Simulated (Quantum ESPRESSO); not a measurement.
Records of electronic-structure calculations.

```json
{"subject": "CrCl3: parallel and opposed starts", "lattice_ang": [[2.9981, 1.7309, 5.9617], [-2.9981, 1.7309, 5.9617], [0.0, -3.4619, 5.9617]], "atoms": [["Cr", 0.3335, 0.3335, 0.3335], ["Cr", 0.6665, 0.6665, 0.6665], ["Cl", 0.719, 0.0744, 0.4307], ["Cl", 0.9256, 0.5693, 0.281], ["Cl", 0.0744, 0.4307, 0.719], ["Cl", 0.5693, 0.281, 0.9256], ["Cl", 0.281, 0.9256, 0.5693], ["Cl", 0.4307, 0.719, 0.0744]], "method": "LDA with U = 3.5 eV on Cr d (ortho-atomic projectors); plane waves with GBRV 1.5 LDA potentials, no spin-orbit coupling (and 1 further level or step)", "program": "Quantum ESPRESSO 7.5", "settings_of_one_run": "GBRV 1.5 LDA, potential files Cl: cl_lda_v1.4.uspp.F.UPF, Cr: cr_lda_v1.5.uspp.F.UPF, cutoff 544.23 eV, 4×4×4 k-mesh, 50 bands, fermi-dirac occupations, smearing width 0.05 eV, collinear spin, SCF threshold 1.60e-8, Hubbard form dudarev, Hubbard projectors ortho-atomic, mesh matched on, starting moments 3 3 0 0 0 0 0 0 μB", "cost": "2 runs, 2.2 min in all on 4 MPI ranks of AMD EPYC 9R14 (Zen 4), shared host (the runs of this entry)", "notes": "The run is spin-polarised, with a total moment of 6.00 μB a cell (absolute 6.99).", "results": {"lowest_state_found": "ferromagnetic (from ferro ++)", "largest_site_moment": "2.82 μB", "next_state_with_moments": "antiferromagnetic, 19.9 meV a seeded atom higher"}}
```

[Logs and program files are shortened in this print: banners, set-up blocks, solver, clock and traceback lines can be left out without a mark of their own.]

[Logs are printed without paths, hosts, clocks, repeated set-up lines and the standing remarks that a program may print on its own settings, such as how far it seeks lower states.]

[Hosts, paths, dates, database ids (printed as entryN), source tags and the programs' standing remarks are cut or masked in the printed files.]

[Where a cell is said to come from a database of computed structures, the database is the Materials Project.]
